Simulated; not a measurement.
Consider LiMnO2 (C2/m).

Symmetry: C2/m, No. 12, monoclinic system. Conventional cell: a = 5.441 Å, b = 2.810 Å, c = 5.358 Å, α = 90.00°, β = 116.23°, γ = 90.00°. Nearest to Li lie 6 O at 2.09 to 2.26 Å. Nearest to Mn lie 6 O at 1.92 to 2.33 Å. O has 3 Mn at 1.92 to 2.33 Å and 3 Li at 2.09 to 2.26 Å nearest. Farther neighbours and most contacts between anions are not listed.

```
Li Mn O
1.0
     1.95366   -0.03322   -2.35719
    -0.03322    1.95366   -2.35719
     2.10909    2.10909    4.45079
Li Mn O
1 1 2
Cartesian
  2.0148 2.0148 -0.1318
  0.0000 0.0000 0.0000
  1.8880 1.8880 -2.3840
  2.1415 2.1415 2.1204
```

The cell and positions are those that the Materials Project relaxed with its own functionals (PBE, PBE+U or r2SCAN), kept fixed. The program's search for lower electronic states was switched off, so nothing shows that the state found is the lowest. PAW set soft_2, made with PBE.

A constrained-RPA run (non-magnetic LDA; Mn t2g, bands v2 to c1, 8×8×4 mesh, medium accuracy) builds 3 functions on bands 1.6 eV wide, with 4.0 electrons in the window. The bare on-site interaction is 17.2 eV and the bare J 0.59 eV.

Estimate U, U′ and J.

On the Mn t2g shell, U = 1.80 eV (11 % of the bare value), U′ = 0.99 eV, J = 0.38 eV.

The parent state is non-magnetic and the interaction static (zero frequency); U depends on the window and the orbitals, so it belongs to this model alone. A model of the t2g bands alone assumes low spin; where the ion is high-spin, as for many Cr, Mn, Fe and Co compounds, the eg bands are needed too.

Cost of the run (SCF and constrained RPA, LDA, LiMnO2, 4 atoms, k-mesh 8×8×8, cutoff 420 eV, screening k-mesh 8×8×4): 6.9 min of wall time on 8 threads of Arm Neoverse V2, shared host.

[Paths, hosts, dates, memory and timing lines, banners, echoed tables and standing remarks are left out of the program output.]

[Logs are printed without paths, hosts, clocks, repeated set-up lines and the standing remarks that a program may print on its own settings, such as how far it seeks lower states.]

[Runs of the session that timed out or met a known fault of the program may be left out.]

[Hosts, paths, dates, database ids (printed as entryN), source tags and the programs' standing remarks are cut or masked in the printed files.]
